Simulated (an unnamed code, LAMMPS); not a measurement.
## Ga2O3 with crystalline order left by the classical run (65 atoms): a reference run and its variants

Density of this cell: 6.10 g/cm³. The cell holds 65 atoms: 26 Ga and 39 O. Cell: a = 8.720 Å, b = 8.720 Å, c = 8.720 Å, α = 90.0°, β = 90.0°, γ = 90.0°. 65 atoms (26 Fe, 39 O) placed at random at 4.44 g/cm³, melted at 5000 K for 10 ps at fixed volume with the Morse and Coulomb pair potential with partial charges (Pedone, Malavasi, Menziani, Cormack and Segre, J. Phys. Chem. B 110, 11780 (2006)). Quenched from 5000 K to 300 K at 100 K/ps and fixed volume, held 10 ps at zero pressure, then minimised at fixed cell. Then Fe was replaced by Ga and the cell scaled by 1.003 (the potential has no terms for the new elements, so the cell is a start for a DFT relaxation).

Geometry: as built.

Reference run: Kohn-Sham DFT, PBE, PAW (set soft_2), plane waves (unnamed code), cutoff 420 eV, Γ point, gaussian smearing of 0.025 eV.

| Item | Value |
| --- | --- |
| r.m.s. force component | 0.3549 eV/Å |
| pressure | 5.927 GPa |
| gap (highest filled to lowest empty level) | 1.074 eV |
| SCF cycles | 9 |
| time | 11 s on 4 threads of Arm Neoverse V1, shared host |

**Question.** The same geometry is run again with each of these changes. How far do the results move, and how long does each run take?
- cutoff 500 eV
- functional HSE06
- cutoff 350 eV
- accuracy high
- accuracy = "medium", scf.mixing.preconditioner = "resta" and scf.occupations.width = 0.3

Each row is set against the plane-wave reference (Kohn-Sham DFT, PBE, PAW (set soft_2), plane waves; r.m.s. force component 0.355 eV/Å). Energies are set beside the reference only for runs with its functional, potentials and electron count. The program adds a Pulay correction for the finite basis to its stress, so pressure follows the cutoff otherwise than in a code without one. Times are for 4 threads of Arm Neoverse V1, shared host. The reference's time includes grids, which some other runs skip.

```tsv
run	Δ force, r.m.s. (meV/Å)	share of r.m.s. force (%)	Δ energy (meV/atom)	Δ pressure (GPa)	Δ gap (eV)	cycles	time	host memory (GiB)
reference	-	-	-	-	-	9	11 s	0.94
cutoff 500 eV	0.922	0.260	-4.07	-0.0083	0.0019	9	13 s	1.1
functional HSE06	110	30.9	-	-8.88	1.73	20	2.9 min	2.2
cutoff 350 eV	12.5	3.51	58.6	-0.144	-0.0145	9	8 s	0.80
accuracy high	0.009	0.0024	0	-1.0e-4	0	12	12 s	1.0
accuracy = "medium", scf.mixing.preconditioner = "resta" and scf.occupations.width = 0.3	4.10	1.16	-0.0222	0.0206	0.0177	9	10 s	0.92
```

The change to functional HSE06 moves the forces by 110 meV/Å r.m.s. (31 %). Among numerical settings the force difference runs from 0.009 meV/Å (accuracy high) to 12 meV/Å (cutoff 350 eV). The gap changes by +1.73 eV with HSE06. 

[Logs are printed without paths, hosts, clocks, repeated set-up lines and the standing remarks that a program may print on its own settings, such as how far it seeks lower states.]

[Hosts, paths, dates, database ids (printed as entryN), source tags and the programs' standing remarks are cut or masked in the printed files.]
